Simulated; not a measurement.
# CaZnF4 (I4_1/a): the host for defect calculations, part 3 of 3

Aim: the runs on the perfect crystal CaZnF4 (I4_1/a) that a defect calculation needs first.

Plane-wave PAW DFT, PBEsol; relaxation of the host's cell and atoms (the session's first sound run).

So far. Step 3 (Dielectric tensors of the host): The principal values of the electronic dielectric tensor are 2.40, 2.43 and 2.43. The principal values of the static dielectric tensor are 11.12, 13.46 and 13.46.

## 7. Defect free supercell relaxed from displaced atoms

This step: plane-wave PAW DFT, PBEsol; relaxation of the defect-free supercell from random displacements, a test of the host's stability.

pristine.rattled/input.yaml reads:

```yaml
crystal:
  lattice:
    - [5.2514896806, 5.2514896806, 0.0]
    - [-5.2514896806, 5.2514896806, 0.0]
    - [0.0, 0.0, 10.9894967471]
  atoms:
    - { symbol: Ca, position: [0.25, 0.25, 0.25] }
    - { symbol: Ca, position: [0.25, 0.75, 0.75] }
    - { symbol: Ca, position: [0.75, 0.25, 0.75] }
    - { symbol: Ca, position: [0.75, 0.75, 0.25] }
    - { symbol: Ca, position: [0.0, 0.0, 0.0] }
    - { symbol: Ca, position: [0.0, 0.5, 0.5] }
    - { symbol: Ca, position: [0.5, 0.0, 0.5] }
    - { symbol: Ca, position: [0.5, 0.5, 0.0] }
    - { symbol: Zn, position: [0.25, 0.25, 0.75] }
    - { symbol: Zn, position: [0.25, 0.75, 0.25] }
    - { symbol: Zn, position: [0.75, 0.25, 0.25] }
    - { symbol: Zn, position: [0.75, 0.75, 0.75] }
    - { symbol: Zn, position: [0.0, 0.0, 0.5] }
    - { symbol: Zn, position: [0.0, 0.5, 0.0] }
    - { symbol: Zn, position: [0.5, 0.0, 0.0] }
    - { symbol: Zn, position: [0.5, 0.5, 0.5] }
    - { symbol: F, position: [0.4700368706, 0.2088056334, 0.6610623526] }
    - { symbol: F, position: [0.4700368706, 0.7088056334, 0.1610623526] }
    - { symbol: F, position: [0.9700368706, 0.2088056334, 0.1610623526] }
    - { symbol: F, position: [0.9700368706, 0.7088056334, 0.6610623526] }
    - { symbol: F, position: [0.0411943666, 0.2200368706, 0.4110623526] }
    - { symbol: F, position: [0.0411943666, 0.7200368706, 0.9110623526] }
    - { symbol: F, position: [0.5411943666, 0.2200368706, 0.9110623526] }
    - { symbol: F, position: [0.5411943666, 0.7200368706, 0.4110623526] }
    - { symbol: F, position: [0.4588056334, 0.2799631294, 0.4110623526] }
    - { symbol: F, position: [0.4588056334, 0.7799631294, 0.9110623526] }
    - { symbol: F, position: [0.9588056334, 0.2799631294, 0.9110623526] }
    - { symbol: F, position: [0.9588056334, 0.7799631294, 0.4110623526] }
    - { symbol: F, position: [0.0299631294, 0.2911943666, 0.6610623526] }
    - { symbol: F, position: [0.0299631294, 0.7911943666, 0.1610623526] }
    - { symbol: F, position: [0.5299631294, 0.2911943666, 0.1610623526] }
    - { symbol: F, position: [0.5299631294, 0.7911943666, 0.6610623526] }
    - { symbol: F, position: [0.2200368706, 0.4588056334, 0.0889376474] }
    - { symbol: F, position: [0.2200368706, 0.9588056334, 0.5889376474] }
    - { symbol: F, position: [0.7200368706, 0.4588056334, 0.5889376474] }
    - { symbol: F, position: [0.7200368706, 0.9588056334, 0.0889376474] }
    - { symbol: F, position: [0.2911943666, 0.4700368706, 0.8389376474] }
    - { symbol: F, position: [0.2911943666, 0.9700368706, 0.3389376474] }
    - { symbol: F, position: [0.7911943666, 0.4700368706, 0.3389376474] }
    - { symbol: F, position: [0.7911943666, 0.9700368706, 0.8389376474] }
    - { symbol: F, position: [0.2088056334, 0.0299631294, 0.8389376474] }
    - { symbol: F, position: [0.2088056334, 0.5299631294, 0.3389376474] }
    - { symbol: F, position: [0.7088056334, 0.0299631294, 0.3389376474] }
    - { symbol: F, position: [0.7088056334, 0.5299631294, 0.8389376474] }
    - { symbol: F, position: [0.2799631294, 0.0411943666, 0.0889376474] }
    - { symbol: F, position: [0.2799631294, 0.5411943666, 0.5889376474] }
    - { symbol: F, position: [0.7799631294, 0.0411943666, 0.5889376474] }
    - { symbol: F, position: [0.7799631294, 0.5411943666, 0.0889376474] }
basis:
  ecutwfc: 420
  xc_grid: 2
hamiltonian:
  xc: pbesol
kpoints:
  mp_grid: { grid: [1, 1, 1] }
scf:
  occupations: { method: fermi_dirac, width: 0.01 }
  max_iter: 80
output:
  forces: true
relax:
  f_tol: 0.01
  max_steps: 120
  random_displacement: { amplitude: 0.08, seed: 57 }
checkpoint:
  write: "../pristine.rattled.run"
  compress: false
  write_wavefunctions: false
  write_every: 100000
```

On the command line:

```bash
dft run input.yaml --threads 4 --pin off --max-ram 7536MiB --backend cpu --events-out ev --progress --plain --runs-dir out
```

Numbers of over 12 decimals in the logs are rounded to 6 here.

What it wrote:

```text
[...]
Crystal: 48 atoms, lattice volume = 606.140 Å³
Basis set: ecut = 420 eV, 11893 PW (Γ), exchange–correlation on 100×100×150 points (8 copies of the dense FFT grid, shifted against one another)
Bands: 248, of which v1, the nominal top of the filled ones, is band 200 counted from 1 (199 counted from 0)
Symmetry: 1 space group operations
k-points: 1
[...]
SCF iter   1: F=—  HF=-66270.184912 eV  |F-HF|=—  |Δ(HF+E_count)|=         —  Δρ=1.54e-2  dr2=8.86e-1  ethr=1.77e-3  ⟨swp⟩=6.0  Hψ=1005  notcnv=0  defer=38
[...]
SCF iter   7: F=-66269.927277 eV  HF=-66269.927279 eV  |F-HF|=2.04e-6  |Δ(HF+E_count)|=   7.73e-6  Δρ=2.58e-5  dr2=2.46e-6  ethr=6.25e-10  ⟨swp⟩=4.0  Hψ=788  notcnv=0
SCF 1 converged in 7 iterations: F = -66269.927277 eV  dr2 = 2.46e-6
[...]
relax step   1: F+E_penalty+E_count = -66269.92727721 eV  Δ(F+E_penalty+E_count) = +0.000e0 eV  max|allowed force component| = 1.607e0 eV/Å  Δτ_max = 0.0000 Å  (7 SCF iters, dr2 threshold 2.50e-6 eV, accepted)
[...]
relax step   2: F+E_penalty+E_count = -66270.83002990 eV  Δ(F+E_penalty+E_count) = -9.028e-1 eV  max|allowed force component| = 7.816e-1 eV/Å  Δτ_max = 0.0911 Å  (7 SCF iters, dr2 threshold 1.00e-4 eV, accepted)
relax step   3: F+E_penalty+E_count = -66271.15581847 eV  Δ(F+E_penalty+E_count) = -3.258e-1 eV  max|allowed force component| = 1.633e-2 eV/Å  Δτ_max = 0.0948 Å  (7 SCF iters, dr2 threshold 3.82e-5 eV, accepted)
relax step   4: F+E_penalty+E_count = -66271.15582146 eV  Δ(F+E_penalty+E_count) = -2.983e-6 eV  max|allowed force component| = 1.676e-2 eV/Å  Δτ_max = 0.0000 Å  (4 SCF iters, accepted)
SCF iter   1: F=—  HF=-66271.160992 eV  |F-HF|=—  |Δ(HF+E_count)|=         —  Δρ=1.62e-3  dr2=6.60e-3  ethr=4.29e-5  ⟨swp⟩=3.0  Hψ=437  notcnv=0  defer=41
[...]
SCF iter   7: F=-66271.156789 eV  HF=-66271.156789 eV  |F-HF|=2.85e-8  |Δ(HF+E_count)|=   4.22e-8  Δρ=3.11e-6  dr2=5.65e-8  ethr=2.50e-11  ⟨swp⟩=4.0  Hψ=788  notcnv=0
SCF 5 converged in 7 iterations: F = -66271.156789 eV  dr2 = 5.65e-8
relax step   5: F+E_penalty+E_count = -66271.15678906 eV  Δ(F+E_penalty+E_count) = -9.676e-4 eV  max|allowed force component| = 1.363e-3 eV/Å  Δτ_max = 0.0171 Å  (7 SCF iters, accepted)
SCF converged after 7 iterations
Free energy (F): -66271.156789 eV
[...]
Internal energy: -66271.156789 eV  (E = F + TS)
E sigma→0 (E₀):  -66271.156789 eV
Fermi energy:    5.762620 eV
[...]
--- Forces (eV/Å), atoms counted from 1 ---
  atom   1  Ca    -0.00001879     0.00017078    -0.00042929
  atom   2  Ca    -0.00039306    -0.00003192    -0.00048045
  atom   3  Ca     0.00028262     0.00038893     0.00038235
  atom   4  Ca    -0.00066625    -0.00055452     0.00003152
  atom   5  Ca     0.00007285    -0.00021841     0.00126432
  atom   6  Ca     0.00001469     0.00046040    -0.00099016
  atom   7  Ca    -0.00019947     0.00059130    -0.00125547
  atom   8  Ca     0.00053422     0.00017827     0.00050460
  atom   9  Zn     0.00024552    -0.00001079    -0.00012354
  atom  10  Zn     0.00009028     0.00016504    -0.00099175
  atom  11  Zn    -0.00084657    -0.00034810    -0.00036157
  atom  12  Zn     0.00012600     0.00047922     0.00108567
  atom  13  Zn     0.00036302     0.00004712    -0.00077055
  atom  14  Zn    -0.00018489     0.00024963     0.00136318
  atom  15  Zn    -0.00016061    -0.00038192     0.00089063
  atom  16  Zn     0.00005650     0.00046137    -0.00029795
  atom  17  F     -0.00050423     0.00069435     0.00011411
  atom  18  F      0.00017130    -0.00047529    -0.00026408
  atom  19  F      0.00040742    -0.00091977     0.00080584
  atom  20  F     -0.00039348     0.00026332     0.00007041
  atom  21  F     -0.00001166    -0.00009469    -0.00002494
  atom  22  F      0.00093413    -0.00005124     0.00002709
  atom  23  F      0.00079263     0.00009594     0.00022292
  atom  24  F     -0.00030879    -0.00036505     0.00026289
  atom  25  F     -0.00074688     0.00041589     0.00028141
  atom  26  F      0.00017699    -0.00028418     0.00015471
  atom  27  F     -0.00001448    -0.00008334     0.00095513
  atom  28  F     -0.00045808    -0.00030326     0.00003920
  atom  29  F      0.00012551     0.00075740     0.00078711
  atom  30  F      0.00045645    -0.00075116     0.00012666
  atom  31  F      0.00102826    -0.00100631     0.00012220
  atom  32  F      0.00018356     0.00014344     0.00032635
  atom  33  F     -0.00044302    -0.00059338    -0.00025850
  atom  34  F     -0.00016230     0.00051919     0.00012023
  atom  35  F      0.00005540     0.00039406     0.00014907
  atom  36  F      0.00042327    -0.00066405    -0.00106008
  atom  37  F      0.00060447    -0.00004643    -0.00056501
  atom  38  F      0.00006918    -0.00031219     0.00000291
  atom  39  F     -0.00047909    -0.00053462     0.00025699
  atom  40  F      0.00044719     0.00086909    -0.00092176
  atom  41  F     -0.00030403     0.00113481    -0.00037494
  atom  42  F     -0.00096437    -0.00032579    -0.00084497
  atom  43  F     -0.00032753    -0.00028578    -0.00043719
  atom  44  F     -0.00009829     0.00064949    -0.00020386
  atom  45  F      0.00066824    -0.00021926     0.00009351
  atom  46  F     -0.00056601     0.00024297    -0.00012443
  atom  47  F     -0.00078159     0.00063767    -0.00039345
  atom  48  F      0.00061879    -0.00092033     0.00074712
  max |Σ_I F_I| component: 2.28e-4 eV/Å
--- Relaxed structure (5 steps of the walk, 5 accepted, 0 SCFs on fresh bases) ---
  F+E_penalty+E_count = -66271.15678906 eV   max|allowed force component| = 1.363e-3 eV/Å
  atoms:
    - { symbol: Ca, position: [0.250899, 0.249704, 0.250927] }
    - { symbol: Ca, position: [0.250574, 0.749631, 0.750946] }
    - { symbol: Ca, position: [0.750526, 0.249623, 0.750920] }
    - { symbol: Ca, position: [0.750927, 0.749703, 0.250930] }
    - { symbol: Ca, position: [0.000790, -0.000180, 0.000922] }
    - { symbol: Ca, position: [0.000657, 0.499520, 0.500949] }
    - { symbol: Ca, position: [0.500658, -0.000500, 0.500964] }
    - { symbol: Ca, position: [0.500781, 0.499847, 0.000944] }
    - { symbol: Zn, position: [0.250555, 0.249793, 0.750947] }
    - { symbol: Zn, position: [0.250853, 0.749539, 0.250989] }
    - { symbol: Zn, position: [0.750896, 0.249501, 0.250948] }
    - { symbol: Zn, position: [0.750593, 0.749787, 0.750917] }
    - { symbol: Zn, position: [0.000542, -0.000343, 0.500944] }
    - { symbol: Zn, position: [0.000926, 0.499660, 0.000867] }
    - { symbol: Zn, position: [0.500937, -0.000283, 0.000908] }
    - { symbol: Zn, position: [0.500510, 0.499616, 0.500909] }
    - { symbol: F, position: [0.470770, 0.209248, 0.661840] }
    - { symbol: F, position: [0.471122, 0.710047, 0.161698] }
    - { symbol: F, position: [0.971131, 0.210136, 0.161598] }
    - { symbol: F, position: [0.970810, 0.709248, 0.661836] }
    - { symbol: F, position: [0.040856, 0.219779, 0.411704] }
    - { symbol: F, position: [0.040584, 0.720064, 0.911756] }
    - { symbol: F, position: [0.540579, 0.220082, 0.911764] }
    - { symbol: F, position: [0.540941, 0.719777, 0.411740] }
    - { symbol: F, position: [0.460874, 0.279252, 0.411771] }
    - { symbol: F, position: [0.460565, 0.779560, 0.911735] }
    - { symbol: F, position: [0.960617, 0.279537, 0.911635] }
    - { symbol: F, position: [0.960923, 0.779301, 0.411769] }
    - { symbol: F, position: [0.030308, 0.289275, 0.661623] }
    - { symbol: F, position: [0.030691, 0.790184, 0.161858] }
    - { symbol: F, position: [0.530688, 0.290217, 0.161868] }
    - { symbol: F, position: [0.530307, 0.789346, 0.661678] }
    - { symbol: F, position: [0.221044, 0.460170, 0.090308] }
    - { symbol: F, position: [0.220859, 0.959150, 0.589947] }
    - { symbol: F, position: [0.720846, 0.459154, 0.589920] }
    - { symbol: F, position: [0.721037, 0.960267, 0.090375] }
    - { symbol: F, position: [0.290334, 0.469909, 0.840315] }
    - { symbol: F, position: [0.291119, 0.969932, 0.339969] }
    - { symbol: F, position: [0.791186, 0.469918, 0.339915] }
    - { symbol: F, position: [0.790270, 0.969878, 0.840350] }
    - { symbol: F, position: [0.210343, 0.029400, 0.839952] }
    - { symbol: F, position: [0.211163, 0.529410, 0.340352] }
    - { symbol: F, position: [0.711128, 0.029426, 0.340343] }
    - { symbol: F, position: [0.710330, 0.529407, 0.839926] }
    - { symbol: F, position: [0.280605, 0.040273, 0.089908] }
    - { symbol: F, position: [0.280410, 0.539183, 0.590332] }
    - { symbol: F, position: [0.780407, 0.039121, 0.590356] }
    - { symbol: F, position: [0.780616, 0.540346, 0.089848] }
```

Elapsed: 9.9 s, on 4 threads of Intel Xeon Platinum 8375C at 2.90GHz (Ice Lake), shared host; peak memory 0.82 GiB; 34 s of CPU time.

Step by step:

| step | energy less that of the first step (eV) | largest force component (eV/Å) |
| --- | --- | --- |
| 1 | 0.0000 | 1.6074 |
| 2 | -0.9028 | 0.7816 |
| 3 | -1.2285 | 0.0163 |
| 4 | -1.2285 | 0.0168 |
| 5 | -1.2295 | 0.0014 |

The atoms that moved most (Å, from the sites as typed, ahead of the random displacement, the mean shift of all atoms taken out):

| atom | dx | dy | dz | length |
| --- | --- | --- | --- | --- |
| F36 | -0.008 | 0.011 | 0.006 | 0.014 |
| F47 | 0.008 | -0.011 | 0.005 | 0.014 |
| F46 | 0.007 | -0.010 | 0.005 | 0.014 |
| F33 | -0.007 | 0.010 | 0.005 | 0.014 |
| F40 | -0.010 | -0.008 | 0.005 | 0.013 |
| F19 | -0.007 | 0.011 | -0.004 | 0.013 |
| F42 | 0.010 | 0.007 | 0.005 | 0.013 |
| F43 | 0.009 | 0.007 | 0.005 | 0.013 |

The relaxation ends 26 meV an atom lower than the displaced start, with a largest force component of 0.0014 eV/Å.

## 8. Summary of results

| Quantity | Value |
| --- | --- |
| primitive cell vectors, lengths | 6.632, 6.632, 6.632 Å |
| electronic dielectric constant | principal values (2.40, 2.43, 2.43) |
| static dielectric constant | principal values (11.12, 13.46, 13.46) |
| gap on the k-mesh of the response run (PBEsol) | 5.23 eV |
| supercell relaxed in its symmetry less the displaced and relaxed one | 0.002 eV |
| energy an atom at the zone centre alone less that on the dense mesh | 0.003 eV |

Step 7: The energy fell by 1.230 eV from the randomly displaced start; against the sites as typed, F36 ends farthest off, by 0.01 Å, once the mean shift is taken out. The displaced cell ends within 0.01 eV of the symmetric one relaxed in its symmetry, so no lower structure shows in this supercell. The k-mesh can miss the band edges, so this gap is an upper bound at this level. All at zero temperature.

[Logs are printed without paths, hosts, clocks, repeated set-up lines and the standing remarks that a program may print on its own settings, such as how far it seeks lower states.]

[Hosts, paths, dates, database ids (printed as entryN), source tags and the programs' standing remarks are cut or masked in the printed files.]

[Runs of the host that timed out are not shown.]

[For some hosts the program warned that the k-mesh of the response run may be too coarse for force constants and the static dielectric constant; such warnings are not always shown.]
